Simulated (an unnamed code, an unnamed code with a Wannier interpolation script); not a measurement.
# From a coarse GW mesh to bands everywhere: MgF2 (Sellaite)

Aim: the G0W0 bands of MgF2 (Sellaite) along the symmetry lines, with the gap off the mesh.

Method: PBE, Wannier functions and G0W0, plane waves, PAW, in the unnamed code.

This is a report of a sequence of runs, with most program output left out.

## Step 1: The starting structure

It takes space group P4_2/mnm (No. 136, tetragonal). Conventional cell: a = 4.625 Å, b = 4.625 Å, c = 3.052 Å, α = 90.00°, β = 90.00°, γ = 90.00°. Mg has 6 F at 1.98 to 2.00 Å nearest. F has 3 Mg at 1.98 to 2.00 Å nearest. Farther neighbours and most contacts between anions are not listed.

The cell and positions come from the Crystallography Open Database and are kept as given unless a step says otherwise. The default PAW set here is soft_2. Its files were made with PBE.

## Step 2: PBE bands

Levels along a band path, at the cheap level, show where the edges lie and whether the meshes to come will hold them.

This step: DFT, PBE, plane waves, PAW.

input.yaml

```yaml
crystal:
  lattice:
    - [4.625, 0.0, 0.0]
    - [0.0, 4.625, 0.0]
    - [0.0, 0.0, 3.052]
  atoms:
    - { symbol: Mg, position: [0.0, 0.0, 0.0] }
    - { symbol: Mg, position: [0.5, 0.5, 0.5] }
    - { symbol: F, position: [0.303, 0.303, 0.0] }
    - { symbol: F, position: [0.197, 0.803, 0.5] }
    - { symbol: F, position: [0.697, 0.697, 0.0] }
    - { symbol: F, position: [0.803, 0.197, 0.5] }
kpoints:
  mp_grid: { grid: [4, 4, 6] }
  band_path:
    path:
      - [[0.0, 0.0, 0.0], [0.0, 0.5, 0.0], [0.5, 0.5, 0.0], [0.0, 0.0, 0.0], [0.0, 0.0, 0.5], [0.0, 0.5, 0.5], [0.5, 0.5, 0.5], [0.0, 0.0, 0.5]]
      - [[0.0, 0.5, 0.0], [0.0, 0.5, 0.5]]
      - [[0.5, 0.5, 0.0], [0.5, 0.5, 0.5]]
    npoints: 10
hamiltonian:
  xc: pbe
scf:
  occupations: { method: fermi_dirac, width: 0.02 }
  n_extra_bands: 34
output:
  eigenvalues: true
  fatbands: true
  write_density: true
  write_potential: true
  elf: true
  volumetric_format: npy
```

Launch:

```
> dft run input.yaml --threads 3 --pin off --max-ram 92160MiB --backend cuda --events-out ev --progress --plain --runs-dir out --devices 1 --max-vram 13GiB
```

It took 11 s on 1 × NVIDIA H100 80GB HBM3 (shared by 6 runs) with 3 threads of AMD EPYC 7R13 (Zen 3), shared host; peak memory 0.91 GiB; 5.8 s of CPU time.

This step gave:

- filled bands: 24
- gap: 7.135 eV
- valence top at: Γ
- conduction bottom at: Γ
- least direct gap: 7.135 eV

The gap is direct, at Γ.

Electronic bands along the path, in eV, zero at the top of the highest nominally filled band:

```tsv
point	band 21	band 22	band 23	band 24	band 25	band 26	band 27	band 28
Γ	-0.72	-0.32	-0.32	0.00	7.13	12.29	12.29	13.77
halfway	-0.82	-0.80	-0.36	-0.15	7.88	11.30	12.68	13.92
X	-0.97	-0.97	-0.38	-0.38	9.54	9.54	13.54	13.54
halfway	-1.06	-1.06	-0.51	-0.51	10.04	10.04	12.74	12.74
M	-0.94	-0.94	-0.77	-0.77	11.25	11.25	11.33	11.33
halfway	-1.06	-0.88	-0.49	-0.27	8.52	11.68	11.75	13.76
Γ	-0.72	-0.32	-0.32	0.00	7.13	12.29	12.29	13.77
halfway	-1.60	-0.52	-0.52	-0.30	8.77	13.52	13.52	14.07
Z	-1.15	-1.15	-0.85	-0.85	11.87	11.87	14.99	14.99
halfway	-0.94	-0.94	-0.76	-0.76	12.16	12.16	14.50	14.50
R	-0.73	-0.73	-0.66	-0.66	12.78	12.78	13.49	13.49
halfway	-0.71	-0.71	-0.57	-0.57	12.93	12.93	13.51	13.51
A	-0.61	-0.61	-0.48	-0.48	13.35	13.35	13.35	13.35
halfway	-0.87	-0.76	-0.70	-0.69	12.35	12.44	14.26	14.54
Z	-1.15	-1.15	-0.85	-0.85	11.87	11.87	14.99	14.99
jump to X	-0.97	-0.97	-0.38	-0.38	9.54	9.54	13.54	13.54
halfway	-0.92	-0.92	-0.47	-0.47	10.70	10.70	14.60	14.60
R	-0.73	-0.73	-0.66	-0.66	12.78	12.78	13.49	13.49
jump to M	-0.94	-0.94	-0.77	-0.77	11.25	11.25	11.33	11.33
halfway	-0.69	-0.69	-0.62	-0.62	12.13	12.13	12.21	12.21
A	-0.61	-0.61	-0.48	-0.48	13.35	13.35	13.35	13.35
```

Valence density in the ab plane at fractional z = 0.000, with atoms of Mg and F within 0.2 Å of it. It is the smooth field of the valence electrons, not physical close to the nuclei.

Values in e/Å³, 14 rows by 14 columns, each cell a mean:
```
16  6  0  0  0  0  0  0  0  0  0  0  2 10
 3  1  0  0  0  0  0  0  0  1  1  0  0  2
 0  0  0  0  0  0  0  0  1  3  4  2  0  0
 0  0  0  0  0  0  0  1  3 10 10  4  1  0
 0  0  0  0  0  0  0  1  3  9 10  3  1  0
 0  0  0  0  0  0  0  0  1  3  3  1  0  0
 0  0  0  0  0  0  0  0  0  1  1  0  0  0
 0  0  0  1  2  1  0  0  0  0  0  0  0  0
 0  0  1  5  8  5  1  0  0  0  0  0  0  0
 0  0  2  7 12  8  2  0  0  0  0  0  0  0
 0  0  1  4  7  5  1  0  0  0  0  0  0  0
 1  0  0  1  2  1  0  0  0  0  0  0  0  0
 9  3  0  0  0  0  0  0  0  0  0  0  1  6
26  9  1  0  0  0  0  0  0  0  0  0  3 16
```
Columns run along a (4.6 Å), rows up along b (4.6 Å). Atoms in or near the plane, at fractional coordinates: Mg at (0.00, 0.00), F at (0.30, 0.30), F at (0.70, 0.70).

Electrostatic potential energy in the ab plane at fractional z = 0.000, with atoms of Mg and F within 0.2 Å of it. With pseudopotentials it is smooth inside the atoms' cores, unlike the true potential.

Ten even steps from '_' (-52 eV) to '@' (11 eV), each cell a mean:
```
__..**%%@@@@@@@@@@@@@@%%++__
==**%%@@@@@@@@@@@@@@%%%%##++
%%%%@@@@@@@@@@@@##====##%%%%
@@@@@@@@@@@@@@@@++::::==%%@@
@@@@@@@@@@@@@@@@++::::==@@@@
@@@@@@@@@@@@@@@@##++++##@@@@
@@@@@@@@@@@@@@@@@@@@@@@@@@@@
@@@@@@%%**##@@@@@@@@@@@@@@@@
@@@@%%==::--##@@@@@@@@@@@@@@
@@@@##::::::**@@@@@@@@@@@@@@
%%%%%%==::==%%@@@@@@@@@@@@%%
**##%%%%##%%@@@@@@@@@@@@%%**
..--##%%@@@@@@@@@@@@@@%%**..
__..**%%@@@@@@@@@@@@@@%%==__
```
Columns run along a (4.6 Å; values clipped at the 3rd and 97th percentile), rows up along b (4.6 Å). Atoms in or near the plane, at fractional coordinates: Mg at (0.00, 0.00), F at (0.30, 0.30), F at (0.70, 0.70).

## Step 3: Wannier functions (F:2p Mg:3s) on 8×8×12

Localised functions give a small Hamiltonian that interpolates between mesh points at no cost.

This step: maximally localised Wannier functions, PBE, plane waves, PAW.

input.yaml, the sections that differ from step 2:

```yaml
kpoints:
  mp_grid: { grid: [4, 4, 6] }
scf:
  occupations: { method: fixed }
  n_extra_bands: 34
output:
  wannier:
    kmesh: [8, 8, 12]
    projections: [{ species: F, l: p, shell: 2 }, { species: Mg, l: s, shell: 3 }]
    minimise: true
    write_hr: true
    seedname: w
    conv_tol: 1.0e-07
    max_iter: 4000
    disentanglement:
      window: [-1.77, 18.93]
      frozen_window: [-1.77, 11.97]
      conv_tol: 1.0e-08
# crystal, hamiltonian: as in step 2
```

The job ended after 15 s (1 × NVIDIA H100 80GB HBM3 (shared by 6 runs) with 3 threads; peak memory 1.2 GiB; 15 s of CPU time).

w.win, one line in 2:

```text
! dft wannier90 interface
! states of the run's bands (counted from 1): 1-32
num_wann  = 14
conv_tol = 1e-7
dis_win_min = -1.77
dis_froz_min = -1.77
dis_num_iter = 10000
guiding_centres = true

Ang
                      0.0                    4.625                      0.0
end unit_cell_cart
begin atoms_frac
Mg                       0.5                      0.5                      0.5
F                      0.197                    0.803                      0.5
F                      0.803                    0.197                      0.5
```

This step gave:

| Property | Result |
| --- | --- |
| gauge-invariant spread | 14.57 Å² |
| diagonal spread | 3.55e-4 Å² |
| off-diagonal spread | 0.6862 Å² |
| total spread | 15.25 Å² |
| least projectability | -1.15e-16 |
| localisation steps | 8 |
| disentanglement steps | 63 |
| r.m.s. interpolation error | 0.001884 eV |
| r.m.s. error near the gap | 0.002320 eV |

Near the gap the model misses directly solved bands by 2.3 meV r.m.s. and by 45 meV at most in the window tested. This tests the starting bands, not the corrections carried with them.

Wannier functions, by row:

```tsv
function	x (Å)	y (Å)	z (Å)	spread (Å²)	nearest atom	distance (Å)
1	1.413	1.413	0	0.569	F3	0.016
2	1.366	1.41	0	0.598	F3	0.037
3	1.41	1.366	0	0.598	F3	0.037
4	0.9	3.725	1.526	0.569	F4	0.016
5	0.947	3.722	1.526	0.598	F4	0.037
6	0.903	3.678	1.526	0.598	F4	0.037
7	3.212	3.212	0	0.569	F5	0.016
8	3.259	3.215	0	0.598	F5	0.037
9	3.215	3.259	0	0.598	F5	0.037
10	3.725	0.9	1.526	0.569	F6	0.016
11	3.678	0.903	1.526	0.598	F6	0.037
12	3.722	0.947	1.526	0.598	F6	0.037
13	0	0	1.526	4.094	F6	1.289
14	2.312	2.313	0	4.094	F5	1.289
```

Frozen up to 9.53 eV; above it the model need not follow the bands. The electronic bands at the labelled points (eV, zero at the valence-band top):

```tsv
point	band 21	band 22	band 23	band 24	band 25	band 26
Γ	-0.72	-0.32	-0.32	0.00	7.13	15.84
halfway	-0.82	-0.80	-0.36	-0.15	7.88	12.82
X	-0.97	-0.97	-0.38	-0.38	9.54	9.54
halfway	-1.06	-1.06	-0.51	-0.51	10.21	10.21
M	-0.94	-0.94	-0.77	-0.77	11.25	11.25
halfway	-1.06	-0.88	-0.49	-0.27	8.52	11.89
Γ	-0.72	-0.32	-0.32	0.00	7.13	15.84
halfway	-1.60	-0.52	-0.52	-0.30	8.77	15.34
Z	-1.15	-1.15	-0.85	-0.85	12.18	12.18
halfway	-0.94	-0.94	-0.76	-0.76	12.50	12.50
R	-0.73	-0.73	-0.66	-0.66	12.78	12.78
halfway	-0.71	-0.71	-0.57	-0.57	13.22	13.22
A	-0.61	-0.61	-0.48	-0.48	13.89	13.89
halfway	-0.87	-0.76	-0.70	-0.69	12.69	12.86
Z	-1.15	-1.15	-0.85	-0.85	12.18	12.18
jump to X	-0.97	-0.97	-0.38	-0.38	9.54	9.54
halfway	-0.92	-0.92	-0.47	-0.47	11.01	11.01
R	-0.73	-0.73	-0.66	-0.66	12.78	12.78
jump to M	-0.94	-0.94	-0.77	-0.77	11.25	11.25
halfway	-0.69	-0.69	-0.62	-0.62	12.28	12.28
A	-0.61	-0.61	-0.48	-0.48	13.89	13.89
```

The same for Kohn-Sham, solved directly:

```tsv
point	band 21	band 22	band 23	band 24	band 25	band 26
Γ	-0.72	-0.32	-0.32	0.00	7.13	12.29
X	-0.97	-0.97	-0.38	-0.38	9.54	9.54
M	-0.94	-0.94	-0.77	-0.77	11.25	11.25
Γ	-0.72	-0.32	-0.32	0.00	7.13	12.29
Z	-1.15	-1.15	-0.85	-0.85	11.87	11.87
R	-0.73	-0.73	-0.66	-0.66	12.78	12.78
A	-0.61	-0.61	-0.48	-0.48	13.35	13.35
Z	-1.15	-1.15	-0.85	-0.85	11.87	11.87
X	-0.97	-0.97	-0.38	-0.38	9.54	9.54
R	-0.73	-0.73	-0.66	-0.66	12.78	12.78
M	-0.94	-0.94	-0.77	-0.77	11.25	11.25
A	-0.61	-0.61	-0.48	-0.48	13.35	13.35
```

## Step 4: G0W0 at every point of the mesh: 4×4×6 mesh, 272 empty bands, screening to 150 eV

G0W0 replaces the xc potential by the self-energy, built once from these orbitals. Only a window of levels is corrected, while the sums run over the empty bands that the input names.

This step: G0W0 on PBE, plane waves, PAW.

input.yaml, the sections that differ from step 3:

```yaml
scf:
  occupations: { method: fixed }
gw:
  n_empty_bands: 272
  ecut_chi: 150.0
  qp_bands: [v12, c2]
  screening: { model: contour_deformation }
# crystal, kpoints, hamiltonian: as in step 3
# output: removed
```

The job ended after 22 s (1 × NVIDIA H100 80GB HBM3 (shared by 6 runs) with 3 threads; peak memory 1.3 GiB; 35 s of CPU time).

This step gave:

```
bands summed                                 : 296
RPA ε∞ on this mesh (eigenvalues)            : 1.932, 1.932, 1.964
plane waves in the screening matrix          : 267
q-points in the mesh                         : 96
G0W0 gap on the mesh                         : 11.31 eV
k of the valence top                         : 0, 0, 0
k of the conduction bottom                   : 0, 0, 0
starting gap on the mesh                     : 7.135 eV
Z at the valence top                         : 0.8167
Z at the conduction bottom                   : 0.8940
least direct G0W0 gap on the computed points : 11.31 eV
```

The gap on the mesh goes from 7.13 eV to 11.31 eV, a correction of +4.18 eV. Between the two edge states, bare exchange in place of the xc potential would open the gap by 12.67 eV, and correlation takes back 8.49 eV.

## Step 5: Interpolating the corrections

A script adds the corrections, carried to the Wannier functions and back, to the PBE levels, along the path and on a 13×13×18 mesh.

| Item | Value |
| --- | --- |
| G0W0 gap over the zone | 11.31 eV |
| valence top at | Γ |
| conduction bottom at | Γ |
| starting gap over the zone | 7.135 eV |
| least direct G0W0 gap | 11.31 eV |
| G0W0 gap on the mesh | 11.31 eV |
| valence width, start | 4.057 eV |
| valence width, G0W0 | 4.523 eV |
| gap by a rigid shift | 11.31 eV |

Levels solved directly plus the interpolated quasiparticle correction. Limits: finite bands, cutoff and mesh. Quasiparticle bands along the path, in eV, zero at the valence-band top of each set:

```tsv
point	band 21	band 22	band 23	band 24	band 25
Γ	-0.72	-0.30	-0.30	0.00	11.31
halfway	-0.90	-0.81	-0.36	-0.17	12.15
X	-1.03	-1.03	-0.42	-0.42	13.99
halfway	-1.14	-1.14	-0.59	-0.59	14.51
M	-1.03	-1.03	-0.92	-0.92	15.78
halfway	-1.21	-0.91	-0.53	-0.31	12.87
Γ	-0.72	-0.30	-0.30	0.00	11.31
halfway	-1.78	-0.56	-0.56	-0.37	13.14
Z	-1.38	-1.38	-1.00	-1.00	16.44
halfway	-1.11	-1.11	-0.89	-0.89	16.75
R	-0.82	-0.82	-0.78	-0.78	17.38
halfway	-0.83	-0.83	-0.65	-0.65	17.55
A	-0.72	-0.72	-0.53	-0.53	17.99
halfway	-1.04	-0.88	-0.82	-0.81	16.95
Z	-1.38	-1.38	-1.00	-1.00	16.44
jump to X	-1.03	-1.03	-0.42	-0.42	13.99
halfway	-1.00	-1.00	-0.55	-0.55	15.22
R	-0.82	-0.82	-0.78	-0.78	17.38
jump to M	-1.03	-1.03	-0.92	-0.92	15.78
halfway	-0.82	-0.82	-0.69	-0.69	16.71
A	-0.72	-0.72	-0.53	-0.53	17.99
```

The same for PBE:

```tsv
point	band 21	band 22	band 23	band 24	band 25
Γ	-0.72	-0.32	-0.32	0.00	7.13
X	-0.97	-0.97	-0.38	-0.38	9.54
M	-0.94	-0.94	-0.77	-0.77	11.25
Γ	-0.72	-0.32	-0.32	0.00	7.13
Z	-1.15	-1.15	-0.85	-0.85	11.87
R	-0.73	-0.73	-0.66	-0.66	12.78
A	-0.61	-0.61	-0.48	-0.48	13.35
Z	-1.15	-1.15	-0.85	-0.85	11.87
X	-0.97	-0.97	-0.38	-0.38	9.54
R	-0.73	-0.73	-0.66	-0.66	12.78
M	-0.94	-0.94	-0.77	-0.77	11.25
A	-0.61	-0.61	-0.48	-0.48	13.35
```

The density of states has structure finer than the step of the table below, so its rows give means over 0.5 eV, whole bins alone (the curve runs from -6 to 13.7 eV). Peaks (eV: height): G0W0 -1.40: 11.4, -0.70: 10.5; PBE -1.30: 12.8, -0.60: 11.9.

Wannier model on a dense mesh, Gaussian width 0.15 eV. Limits: finite bands, cutoff and mesh. Table of density of states by energy, zero at the valence-band top of each set; means over each step; values in states/eV/cell:

```tsv
energy (eV)	G0W0	PBE
-5.0	6.5e-4	0
-4.5	0.305	0.00160
-4.0	2.73	0.448
-3.5	4.25	3.52
-3.0	4.69	4.57
-2.5	4.98	5.25
-2.0	5.83	6.30
-1.5	9.53	9.63
-1.0	7.77	8.56
-0.5	7.29	8.87
0.0	0.620	0.856
0.5	6.4e-4	8.5e-4
1.0	0	0
1.5	0	0
2.0	0	0
2.5	0	0
3.0	0	0
3.5	0	0
4.0	0	0
4.5	0	0
5.0	0	0
5.5	0	0
6.0	0	0
6.5	0	0
7.0	0	0.0135
7.5	0	0.114
8.0	0	0.204
8.5	0	0.296
9.0	0	0.395
9.5	0	0.459
10.0	0	0.501
10.5	0	0.523
11.0	0.00151	0.656
11.5	0.0596	0.753
12.0	0.143	0.757
12.5	0.209	0.853
13.0	0.297	1.02
```

Corrections by starting level (eV, on the run's own energy scale, so only their differences matter):

```tsv
start	correction
-3.33	−3.09
-2.92	−3.06
-2.40	−2.98
-2.10	−3.01
-1.89	−2.94
-1.59	−2.88
-1.41	−2.82
-1.32	−2.83
-1.18	−2.80
-0.87	−2.87
-0.72	−2.70
-0.57	−2.78
-0.42	−2.76
-0.22	−2.74
7.88	+1.57
9.54	+1.75
11.73	+1.91
13.35	+2.03
```

## Step 6: HSE06 bands, for comparison

This step: DFT, HSE06, plane waves, PAW.

Edit input.yaml of step 4 so:

```diff
@@ -14,10 +14,18 @@
   mp_grid: { grid: [4, 4, 6] }
+  band_path:
+    path:
+      - [[0.0, 0.0, 0.0], [0.0, 0.5, 0.0], [0.5, 0.5, 0.0], [0.0, 0.0, 0.0], [0.0, 0.0, 0.5], [0.0, 0.5, 0.5], [0.5, 0.5, 0.5], [0.0, 0.0, 0.5]]
+      - [[0.0, 0.5, 0.0], [0.0, 0.5, 0.5]]
+      - [[0.5, 0.5, 0.0], [0.5, 0.5, 0.5]]
+    npoints: 10
 hamiltonian:
-  xc: pbe
+  xc: hse06
 scf:
   occupations: { method: fixed }
-gw:
-  n_empty_bands: 272
-  ecut_chi: 150.0
-  qp_bands: [v12, c2]
-  screening: { model: contour_deformation }
+  n_extra_bands: 6
+output:
+  eigenvalues: true
+  write_density: true
+  write_potential: true
+  elf: true
+  volumetric_format: npy
```

Run time: 54 s. Hardware: 1 × NVIDIA H100 80GB HBM3 (shared by 6 runs) with 3 threads; peak memory 1.4 GiB; 1.9 min of CPU time.

Numbers from this step:

```yaml
filled_bands: 24
gap: 9.446 eV
valence_top_at: Γ
conduction_bottom_at: Γ
least_direct_gap: 9.446 eV
```

The gap stands +2.31 eV against PBE.

Electronic bands along the path, in eV, zero at the top of the highest nominally filled band:

```tsv
point	band 21	band 22	band 23	band 24	band 25	band 26	band 27	band 28
Γ	-0.68	-0.29	-0.29	0.00	9.45	14.70	14.70	16.18
halfway	-0.80	-0.76	-0.34	-0.15	10.20	13.73	15.10	16.34
X	-0.95	-0.95	-0.38	-0.38	11.91	11.91	15.98	15.98
halfway	-1.04	-1.04	-0.52	-0.52	12.43	12.43	15.22	15.22
M	-0.92	-0.92	-0.81	-0.81	13.70	13.70	13.77	13.77
halfway	-1.07	-0.84	-0.48	-0.28	10.86	14.14	14.16	16.22
Γ	-0.68	-0.29	-0.29	0.00	9.45	14.70	14.70	16.18
halfway	-1.59	-0.51	-0.51	-0.32	11.12	15.99	15.99	16.55
Z	-1.19	-1.19	-0.89	-0.89	14.34	14.34	17.51	17.51
halfway	-0.97	-0.97	-0.79	-0.79	14.63	14.63	17.02	17.02
R	-0.73	-0.73	-0.69	-0.69	15.24	15.24	16.04	16.04
halfway	-0.74	-0.74	-0.57	-0.57	15.37	15.37	16.05	16.05
A	-0.64	-0.64	-0.47	-0.47	15.70	15.70	15.91	15.91
halfway	-0.91	-0.79	-0.72	-0.71	14.78	14.95	16.64	17.20
Z	-1.19	-1.19	-0.89	-0.89	14.34	14.34	17.51	17.51
jump to X	-0.95	-0.95	-0.38	-0.38	11.91	11.91	15.98	15.98
halfway	-0.90	-0.90	-0.49	-0.49	13.12	13.12	17.10	17.10
R	-0.73	-0.73	-0.69	-0.69	15.24	15.24	16.04	16.04
jump to M	-0.92	-0.92	-0.81	-0.81	13.70	13.70	13.77	13.77
halfway	-0.73	-0.73	-0.61	-0.61	14.53	14.53	14.78	14.78
A	-0.64	-0.64	-0.47	-0.47	15.70	15.70	15.91	15.91
```

## Step 7: Summary of results

| Property | Result |
| --- | --- |
| PBE gap | 7.13 eV |
| G0W0 gap over the zone | 11.31 eV, direct |
| least direct G0W0 gap, in the model | 11.31 eV |
| GW settings | 4×4×6 mesh, 272 empty bands, screening to 150 eV |
| known limits | not at the basis limit |

What this shows: The Wannier model follows the PBE bands to 2 meV r.m.s. near the gap. The G0W0 gap over the zone is 11.31 eV, direct, from Γ to Γ; on the mesh alone it is 11.31 eV, nearly the same. The valence width in the model goes from 4.06 eV to 4.52 eV. HSE06 gives a gap of 9.45 eV on the same path. Bands and cutoff are finite, so the gap is not at the basis limit. The miss can reach some tenths of an eV and take either sign; the mesh is an error of its own. Above the frozen window of the model the interpolated levels need not meet the computed ones, even at points of the mesh.

[Paths, hosts, dates, memory and timing lines, banners, echoed tables and standing remarks are left out of the program output.]

[Logs are printed without paths, hosts, clocks, repeated set-up lines and the standing remarks that a program may print on its own settings, such as how far it seeks lower states.]

[Runs of the session that timed out or met a known fault of the program may be left out.]

[Hosts, paths, dates, database ids (printed as entryN), source tags and the programs' standing remarks are cut or masked in the printed files.]
